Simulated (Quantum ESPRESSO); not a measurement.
**GaSb: band edges against volume**

How do the gap and the masses of GaSb follow its volume? The cell was relaxed beforehand at this level; its volume lies 1.1 % under that of the starting entry.

Method: DFT PBEsol, scalar-relativistic, plane waves, GBRV ultrasoft pseudopotentials, in Quantum ESPRESSO 7.5.

The database entry behind the starting cell differs from later determinations by our own check (about 0.4 % long), so it need not match the best structure at ambient conditions.

### 1. Set-up

It takes space group F-43m (No. 216, cubic). The conventional cell has a = 6.095 Å, b = 6.095 Å, c = 6.095 Å, α = 90.00°, β = 90.00°, γ = 90.00°. Nearest to Ga lie 4 Sb at 2.64 Å. Sb has 4 Ga at 2.64 Å nearest. Farther neighbours are not listed.

### 2. Ground state

The ground state of the cell from which the strained cells are made.

The input, scf.in:

```
&CONTROL
  calculation = 'scf'
  prefix      = 'x'
  outdir      = './tmp'
  pseudo_dir  = './pseudo'
  tprnfor     = .true.
  tstress     = .true.
/
&SYSTEM
  ibrav       = 0
  nat         = 2
  ntyp        = 2
  ecutwfc     = 45.0
  ecutrho     = 270.0
  occupations = 'smearing'
  smearing    = 'mv'
  degauss     = 0.02
/
&ELECTRONS
  conv_thr         = 1.0d-12
  mixing_beta      = 0.7
  electron_maxstep = 100
/
ATOMIC_SPECIES
 Ga     69.7230  Ga.upf
 Sb    121.7600  Sb.upf
CELL_PARAMETERS angstrom
     0.000000000    3.047343245    3.047343245
     3.047343245    0.000000000    3.047343245
     3.047343245    3.047343245    0.000000000
ATOMIC_POSITIONS crystal
 Ga     0.000000000   0.000000000   0.000000000
 Sb     0.750000000   0.750000000   0.750000000
K_POINTS automatic
 8 8 8 0 0 0
```

On the command line:

```
OMP_NUM_THREADS=1 mpirun -n 4 pw.x -nk 4 -in scf.in > scf.out
```

The program printed:

```text
Program PWSCF v.7.5

     This program is part of the open-source Quantum ESPRESSO suite
     for quantum simulation of materials; please cite
         "P. Giannozzi et al., J. Phys.:Condens. Matter 21 395502 (2009);
         "P. Giannozzi et al., J. Phys.:Condens. Matter 29 465901 (2017);
         "P. Giannozzi et al., J. Chem. Phys. 152 154105 (2020);
     in publications or presentations arising from this work. More details at

[...]
Computing stress (Cartesian axis) and pressure

          total   stress  (Ry/bohr**3)                   (kbar)     P=       -0.11
  -0.00000078  -0.00000000  -0.00000000           -0.11       -0.00       -0.00
  -0.00000000  -0.00000078  -0.00000000           -0.00       -0.11       -0.00
  -0.00000000  -0.00000000  -0.00000078           -0.00       -0.00       -0.11

     Writing all to output data dir ./tmp/x.save/ :
     XML data file, charge density, pseudopotentials, collected wavefunctions

   JOB DONE.
[key lines of the parts left out:]
!    total energy              =    -599.61140023 Ry
the Fermi energy is     8.2801 ev
convergence has been achieved in  16 iterations
```

Elapsed: 12 s, on 4 MPI ranks of Arm Neoverse V1, shared host; peak memory 0.08 GiB.

This step gave:

| Property | Result |
| --- | --- |
| free energy | -8158.1287 eV |
| energy per atom | -4079.0644 eV |
| volume per atom | 28.30 Å³ |
| pressure | -0.01100 GPa |
| gap on the ground-state mesh | 0.06290 eV |

The run ends at a pressure of -0.01 GPa.

### 3. Cell, V/V0 = 1

The unstrained member of the series.

Changes to scf.in since step 2:

```diff
@@ -15,7 +15,7 @@
   occupations = 'smearing'
-  smearing    = 'mv'
-  degauss     = 0.02
+  smearing    = 'gaussian'
+  degauss     = 0.001
 /
 &ELECTRONS
-  conv_thr         = 1.0d-12
+  conv_thr         = 1.0d-10
   mixing_beta      = 0.7
```

The program printed:

```text
[banner, memory and clock lines left out]
Program PWSCF v.7.5

     Message from routine setup:
     using ibrav=0 with symmetry is DISCOURAGED, use correct ibrav instead

     G-vector sticks info

     bravais-lattice index     =            0
     lattice parameter (alat)  =       8.1440  a.u.
     unit-cell volume          =     381.9361 (a.u.)^3
     number of atoms/cell      =            2
     number of atomic types    =            2
[...]
Total force =     0.000000     Total SCF correction =     0.000000

     Computing stress (Cartesian axis) and pressure

          total   stress  (Ry/bohr**3)                   (kbar)     P=       -0.20
  -0.00000135  -0.00000000   0.00000000           -0.20       -0.00        0.00
  -0.00000000  -0.00000135  -0.00000000           -0.00       -0.20       -0.00
   0.00000000  -0.00000000  -0.00000135            0.00       -0.00       -0.20

     XML data file, charge density, pseudopotentials, collected wavefunctions
[key lines of the parts left out:]
!    total energy              =    -599.61153140 Ry
the Fermi energy is     8.3019 ev
convergence has been achieved in  15 iterations
```

Elapsed: 12 s, on 4 MPI ranks; peak memory 0.09 GiB.

The pressure is -0.02 GPa.

The run ends at a pressure of -0.02 GPa.

### 4. Band edges, V/V0 = 1

Central differences along 13 directions give the curvature at each extremum. Two step lengths are used, which the caption names.

The input, bands.in:

```
&CONTROL
  verbosity = 'high'
  calculation = 'bands'
  prefix      = 'x'
  outdir      = './tmp'
  pseudo_dir  = './pseudo'
/
&SYSTEM
  nbnd = 25
  ibrav       = 0
  nat         = 2
  ntyp        = 2
  ecutwfc     = 45.0
  ecutrho     = 270.0
  occupations = 'smearing'
  smearing    = 'gaussian'
  degauss     = 0.001
/
&ELECTRONS
  diago_full_acc = .true.
  diago_thr_init = 1.0d-9
  conv_thr         = 1.0d-10
  mixing_beta      = 0.7
  electron_maxstep = 100
/
ATOMIC_SPECIES
 Ga     69.7230  Ga.upf
 Sb    121.7600  Sb.upf
CELL_PARAMETERS angstrom
     0.000000000    3.047343245    3.047343245
     3.047343245    0.000000000    3.047343245
     3.047343245    3.047343245    0.000000000
ATOMIC_POSITIONS crystal
 Ga     0.000000000   0.000000000   0.000000000
 Sb     0.750000000   0.750000000   0.750000000
K_POINTS crystal
 212
   0.000000000  0.000000000  0.000000000 1
   0.000000000  0.003879998  0.003879998 1
   0.003879998  0.000000000  0.003879998 1
   0.003879998  0.003879998  0.000000000 1
   0.002743573  0.002743573  0.005487146 1
  -0.002743573  0.002743573  0.000000000 1
   0.002743573  0.005487146  0.002743573 1
  -0.002743573  0.000000000  0.002743573 1
      [... 204 more points cut here ...]
```

On the command line:

```
OMP_NUM_THREADS=1 mpirun -n 4 pw.x -nk 4 -in bands.in > bands.out
```

The program printed:

```text
[banner, memory and clock lines left out]
Program PWSCF v.7.5

     Atomic positions and unit cell read from directory:
     ./tmp/x.save/

     Message from routine setup:
     using ibrav=0 with symmetry is DISCOURAGED, use correct ibrav instead

     G-vector sticks info

     bravais-lattice index     =            0
     lattice parameter (alat)  =       8.1440  a.u.
     unit-cell volume          =     381.9361 (a.u.)^3
     number of atoms/cell      =            2
     number of atomic types    =            2
     number of electrons       =        34.00
[...]
17.7477

          k = 0.0055 0.0000-0.0000 (  1917 PWs)   bands (ev):

[...]
17.7482

          k = 0.0000 0.0055-0.0000 (  1917 PWs)   bands (ev):

[...]
17.7481

          k =-0.0000 0.0000 0.0055 (  1917 PWs)   bands (ev):

[...]
17.7481

     [... levels at further points cut ...]
          k = 0.0119-0.0119-0.0119 (  1917 PWs)   bands (ev):

[...]
-6.7062  -6.7061  -6.7061  -6.6537  -6.6537  -3.3145   8.0471   8.2636
     8.2636   8.5366  11.0536  11.0536  11.0539  13.9626  17.0016  17.0016
    17.7301

     XML data file, pseudopotentials, collected wavefunctions
```

The job ended after 27 s (4 MPI ranks; peak memory 0.08 GiB; 1.8 min of CPU time).

Principal masses from central differences at 0.008 and 0.03 1/Å; none where several bands meet, where no mass tensor could be fitted or where the gap at the point is too small for a parabola; 0.04 and 0.08 1/Å away from Γ, extrapolated to zero step, since the plane-wave count jumps with k. Band extrema:

```csv
band,point,k1,k2,k3,valleys in the zone,degeneracy,E - E_VBM (eV),direct gap there (eV),m1 (m_e),m2 (m_e),m3 (m_e),DOS mass of one valley (m_e),conductivity mass (m_e),non-parabolicity (1/eV)
conduction,Γ,0,0,0,1,1,0.0625,0.0625,-,-,-,-,-,-
conduction,L,0,0,-0.5,4,1,0.3762,1.547,0.0794,0.0794,1.57,0.215,0.116,0.45
conduction,Γ-X 0.83,0,0.4152,0.4152,6,1,0.797,3.305,0.193,0.193,1.19,0.353,0.267,-
valence,Γ,0,0,0,1,3,0,0.0625,-,-,-,-,-,-
```

The gap is 0.062 eV. Spin–orbit coupling, left out, would remix the top valence bands.

### 5. Cell, V/V0 = 0.98

The volume is imposed; shape and ions relax where symmetry leaves them free.

The cell differs from the one that the last finished run ended in (a 4.310 → 4.281 Å, b 4.310 → 4.281 Å, c 4.310 → 4.281 Å).

Changes to scf.in since step 3:

```diff
@@ -27,5 +27,5 @@
 CELL_PARAMETERS angstrom
-     0.000000000    3.047343245    3.047343245
-     3.047343245    0.000000000    3.047343245
-     3.047343245    3.047343245    0.000000000
+     0.000000000    3.026890661    3.026890661
+     3.026890661    0.000000000    3.026890661
+     3.026890661    3.026890661    0.000000000
 ATOMIC_POSITIONS crystal
```

On the command line:

```
OMP_NUM_THREADS=1 mpirun -n 4 pw.x -nk 4 -in scf.in > scf.out
```

The program printed:

```text
[banner, memory and clock lines left out]
Program PWSCF v.7.5

     Message from routine setup:
     using ibrav=0 with symmetry is DISCOURAGED, use correct ibrav instead

     G-vector sticks info

     bravais-lattice index     =            0
     lattice parameter (alat)  =       8.0893  a.u.
     unit-cell volume          =     374.2974 (a.u.)^3
     number of atoms/cell      =            2
     number of atomic types    =            2
[...]
Total force =     0.000000     Total SCF correction =     0.000000

     Computing stress (Cartesian axis) and pressure

          total   stress  (Ry/bohr**3)                   (kbar)     P=       11.00
   0.00007478  -0.00000000   0.00000000           11.00       -0.00        0.00
  -0.00000000   0.00007478   0.00000000           -0.00       11.00        0.00
   0.00000000   0.00000000   0.00007478            0.00        0.00       11.00

     XML data file, charge density, pseudopotentials, collected wavefunctions
[key lines of the parts left out:]
!    total energy              =    -599.61101027 Ry
the Fermi energy is     8.6088 ev
convergence has been achieved in  14 iterations
```

The job ended after 12 s (4 MPI ranks; peak memory 0.16 GiB; 46 s of CPU time).

The pressure is 1.10 GPa.

The run ends at a pressure of 1.10 GPa.

### 6. Band edges, V/V0 = 0.98

The input, bands.in:

```
&CONTROL
  verbosity = 'high'
  calculation = 'bands'
  prefix      = 'x'
  outdir      = './tmp'
  pseudo_dir  = './pseudo'
/
&SYSTEM
  nbnd = 25
  ibrav       = 0
  nat         = 2
  ntyp        = 2
  ecutwfc     = 45.0
  ecutrho     = 270.0
  occupations = 'smearing'
  smearing    = 'gaussian'
  degauss     = 0.001
/
&ELECTRONS
  diago_full_acc = .true.
  diago_thr_init = 1.0d-9
  conv_thr         = 1.0d-10
  mixing_beta      = 0.7
  electron_maxstep = 100
/
ATOMIC_SPECIES
 Ga     69.7230  Ga.upf
 Sb    121.7600  Sb.upf
CELL_PARAMETERS angstrom
     0.000000000    3.026890661    3.026890661
     3.026890661    0.000000000    3.026890661
     3.026890661    3.026890661    0.000000000
ATOMIC_POSITIONS crystal
 Ga     0.000000000   0.000000000   0.000000000
 Sb     0.750000000   0.750000000   0.750000000
K_POINTS crystal
 159
   0.000000000  0.000000000  0.000000000 1
   0.000000000  0.003853957  0.003853957 1
   0.003853957  0.000000000  0.003853957 1
   0.003853957  0.003853957  0.000000000 1
   0.002725159  0.002725159  0.005450318 1
  -0.002725159  0.002725159  0.000000000 1
   0.002725159  0.005450318  0.002725159 1
  -0.002725159  0.000000000  0.002725159 1
      [... 151 more points cut here ...]
```

On the command line:

```
OMP_NUM_THREADS=1 mpirun -n 4 pw.x -nk 4 -in bands.in > bands.out
```

The program printed:

```text
[banner, memory and clock lines left out]
Program PWSCF v.7.5

     Atomic positions and unit cell read from directory:
     ./tmp/x.save/

     Message from routine setup:
     using ibrav=0 with symmetry is DISCOURAGED, use correct ibrav instead

     G-vector sticks info

     bravais-lattice index     =            0
     lattice parameter (alat)  =       8.0893  a.u.
     unit-cell volume          =     374.2974 (a.u.)^3
     number of atoms/cell      =            2
     number of atomic types    =            2
     number of electrons       =        34.00
[...]
18.0473

          k = 0.0055-0.0000 0.0000 (  1917 PWs)   bands (ev):

[...]
18.0477

          k =-0.0000 0.0055 0.0000 (  1917 PWs)   bands (ev):

[...]
18.0477

          k = 0.0000-0.0000 0.0055 (  1917 PWs)   bands (ev):

[...]
18.0477

     [... levels at further points cut ...]
          k = 0.0118-0.0118-0.0118 (  1917 PWs)   bands (ev):

[...]
-6.4663  -6.4662  -6.4662  -6.4104  -6.4104  -3.1792   8.3755   8.5433
     8.5433   8.9130  11.3283  11.3283  11.3289  14.2632  17.3248  17.3248
    18.0297

     XML data file, pseudopotentials, collected wavefunctions
```

Elapsed: 19 s, on 4 MPI ranks; peak memory 0.16 GiB; 77 s of CPU time.

Principal masses from central differences at 0.008 and 0.03 1/Å; none where several bands meet, where no mass tensor could be fitted or where the gap at the point is too small for a parabola; 0.04 and 0.08 1/Å away from Γ, extrapolated to zero step, since the plane-wave count jumps with k. Band extrema:

```csv
band,point,k1,k2,k3,valleys in the zone,degeneracy,E - E_VBM (eV),direct gap there (eV),m1 (m_e),m2 (m_e),m3 (m_e),DOS mass of one valley (m_e),conductivity mass (m_e),non-parabolicity (1/eV)
conduction,Γ,0,0,0,1,1,0.2082,0.2082,0.013,0.013,0.013,0.013,0.013,4.3
conduction,L,0,0.5,0,4,1,0.4194,1.623,0.0808,0.0808,1.59,0.218,0.118,0.43
valence,Γ,0,0,0,1,3,0,0.2082,-,-,-,-,-,-
```

The gap is 0.208 eV, +146 meV against the first member of the series.

### 7. Cell, V/V0 = 1.02

The cell differs from the one that the last finished run ended in (a 4.281 → 4.338 Å, b 4.281 → 4.338 Å, c 4.281 → 4.338 Å).

Changes to scf.in since step 5:

```diff
@@ -27,5 +27,5 @@
 CELL_PARAMETERS angstrom
-     0.000000000    3.026890661    3.026890661
-     3.026890661    0.000000000    3.026890661
-     3.026890661    3.026890661    0.000000000
+     0.000000000    3.067524914    3.067524914
+     3.067524914    0.000000000    3.067524914
+     3.067524914    3.067524914    0.000000000
 ATOMIC_POSITIONS crystal
```

On the command line:

```
OMP_NUM_THREADS=1 mpirun -n 4 pw.x -nk 4 -in scf.in > scf.out
```

The program printed:

```text
[banner, memory and clock lines left out]
Program PWSCF v.7.5

     Message from routine setup:
     using ibrav=0 with symmetry is DISCOURAGED, use correct ibrav instead

     G-vector sticks info

     bravais-lattice index     =            0
     lattice parameter (alat)  =       8.1979  a.u.
     unit-cell volume          =     389.5748 (a.u.)^3
     number of atoms/cell      =            2
     number of atomic types    =            2
[...]
Total force =     0.000000     Total SCF correction =     0.000000

     Computing stress (Cartesian axis) and pressure

          total   stress  (Ry/bohr**3)                   (kbar)     P=       -9.67
  -0.00006571  -0.00000000   0.00000000           -9.67       -0.00        0.00
  -0.00000000  -0.00006571   0.00000000           -0.00       -9.67        0.00
   0.00000000   0.00000000  -0.00006571            0.00        0.00       -9.67

     XML data file, charge density, pseudopotentials, collected wavefunctions
[key lines of the parts left out:]
!    total energy              =    -599.61150681 Ry
the Fermi energy is     8.0048 ev
convergence has been achieved in  14 iterations
```

The job ended after 12 s (4 MPI ranks; peak memory 0.17 GiB).

The pressure is -0.97 GPa.

The run ends at a pressure of -0.97 GPa.

### 8. Cell, V/V0 = 0.96

The cell differs from the one that the last finished run ended in (a 4.338 → 4.251 Å, b 4.338 → 4.251 Å, c 4.338 → 4.251 Å).

Changes to scf.in since step 7:

```diff
@@ -27,5 +27,5 @@
 CELL_PARAMETERS angstrom
-     0.000000000    3.067524914    3.067524914
-     3.067524914    0.000000000    3.067524914
-     3.067524914    3.067524914    0.000000000
+     0.000000000    3.006157882    3.006157882
+     3.006157882    0.000000000    3.006157882
+     3.006157882    3.006157882    0.000000000
 ATOMIC_POSITIONS crystal
```

The program printed:

```text
[banner, memory and clock lines left out]
Program PWSCF v.7.5

     Message from routine setup:
     using ibrav=0 with symmetry is DISCOURAGED, use correct ibrav instead

     G-vector sticks info

     bravais-lattice index     =            0
     lattice parameter (alat)  =       8.0339  a.u.
     unit-cell volume          =     366.6587 (a.u.)^3
     number of atoms/cell      =            2
     number of atomic types    =            2
[...]
Total force =     0.000000     Total SCF correction =     0.000000

     Computing stress (Cartesian axis) and pressure

          total   stress  (Ry/bohr**3)                   (kbar)     P=       23.89
   0.00016241  -0.00000000  -0.00000000           23.89       -0.00       -0.00
  -0.00000000   0.00016241  -0.00000000           -0.00       23.89       -0.00
  -0.00000000  -0.00000000   0.00016241           -0.00       -0.00       23.89

     XML data file, charge density, pseudopotentials, collected wavefunctions
[key lines of the parts left out:]
!    total energy              =    -599.60985878 Ry
the Fermi energy is     9.1288 ev
convergence has been achieved in  13 iterations
```

Elapsed: 11 s, on 4 MPI ranks; peak memory 0.17 GiB; 42 s of CPU time.

The pressure is 2.39 GPa.

The run ends at a pressure of 2.39 GPa.

### 9. Band edges, V/V0 = 0.96

The input, bands.in:

```
&CONTROL
  verbosity = 'high'
  calculation = 'bands'
  prefix      = 'x'
  outdir      = './tmp'
  pseudo_dir  = './pseudo'
/
&SYSTEM
  nbnd = 25
  ibrav       = 0
  nat         = 2
  ntyp        = 2
  ecutwfc     = 45.0
  ecutrho     = 270.0
  occupations = 'smearing'
  smearing    = 'gaussian'
  degauss     = 0.001
/
&ELECTRONS
  diago_full_acc = .true.
  diago_thr_init = 1.0d-9
  conv_thr         = 1.0d-10
  mixing_beta      = 0.7
  electron_maxstep = 100
/
ATOMIC_SPECIES
 Ga     69.7230  Ga.upf
 Sb    121.7600  Sb.upf
CELL_PARAMETERS angstrom
     0.000000000    3.006157882    3.006157882
     3.006157882    0.000000000    3.006157882
     3.006157882    3.006157882    0.000000000
ATOMIC_POSITIONS crystal
 Ga     0.000000000   0.000000000   0.000000000
 Sb     0.750000000   0.750000000   0.750000000
K_POINTS crystal
 159
   0.000000000  0.000000000  0.000000000 1
   0.000000000  0.003827559  0.003827559 1
   0.003827559  0.000000000  0.003827559 1
   0.003827559  0.003827559  0.000000000 1
   0.002706493  0.002706493  0.005412986 1
  -0.002706493  0.002706493  0.000000000 1
   0.002706493  0.005412986  0.002706493 1
  -0.002706493  0.000000000  0.002706493 1
      [... 151 more points cut here ...]
```

On the command line:

```
OMP_NUM_THREADS=1 mpirun -n 4 pw.x -nk 4 -in bands.in > bands.out
```

The program printed:

```text
[banner, memory and clock lines left out]
Program PWSCF v.7.5

     Atomic positions and unit cell read from directory:
     ./tmp/x.save/

     Message from routine setup:
     using ibrav=0 with symmetry is DISCOURAGED, use correct ibrav instead

     G-vector sticks info

     bravais-lattice index     =            0
     lattice parameter (alat)  =       8.0339  a.u.
     unit-cell volume          =     366.6587 (a.u.)^3
     number of atoms/cell      =            2
     number of atomic types    =            2
     number of electrons       =        34.00
[...]
18.3582

          k = 0.0054 0.0000-0.0000 (  1885 PWs)   bands (ev):

[...]
18.3586

          k = 0.0000 0.0054-0.0000 (  1885 PWs)   bands (ev):

[...]
18.3586

          k =-0.0000 0.0000 0.0054 (  1885 PWs)   bands (ev):

[...]
18.3586

     [... levels at further points cut ...]
          k = 0.0117-0.0117-0.0117 (  1865 PWs)   bands (ev):

[...]
-6.2177  -6.2175  -6.2175  -6.1582  -6.1582  -3.0386   8.7014   8.8353
     8.8353   9.3219  11.6142  11.6142  11.6153  14.5756  17.6611  17.6611
    18.3407

     XML data file, pseudopotentials, collected wavefunctions
```

Wall time 19 s (4 MPI ranks); peak memory 0.17 GiB.

Principal masses from central differences at 0.008 and 0.03 1/Å; none where several bands meet, where no mass tensor could be fitted or where the gap at the point is too small for a parabola; 0.04 and 0.08 1/Å away from Γ, extrapolated to zero step, since the plane-wave count jumps with k. Band extrema:

```csv
band,point,k1,k2,k3,valleys in the zone,degeneracy,E - E_VBM (eV),direct gap there (eV),m1 (m_e),m2 (m_e),m3 (m_e),DOS mass of one valley (m_e),conductivity mass (m_e),non-parabolicity (1/eV)
conduction,Γ,0,0,0,1,1,0.3594,0.3594,0.0209,0.0209,0.0209,0.0209,0.0209,2.8
conduction,L,0,0.5,0,4,1,0.4647,1.703,0.0823,0.0823,1.61,0.222,0.12,0.42
valence,Γ,0,0,0,1,3,0,0.3594,-,-,-,-,-,-
```

The gap is 0.359 eV, +297 meV against the first member of the series.

(Continued in part 2 of 3.)

[Launcher and loader lines and one remark on files are left out of these logs.]

[Logs are printed without paths, hosts, clocks, repeated set-up lines and the standing remarks that a program may print on its own settings, such as how far it seeks lower states.]

[Hosts, paths, dates, database ids (printed as entryN), source tags and the programs' standing remarks are cut or masked in the printed files.]
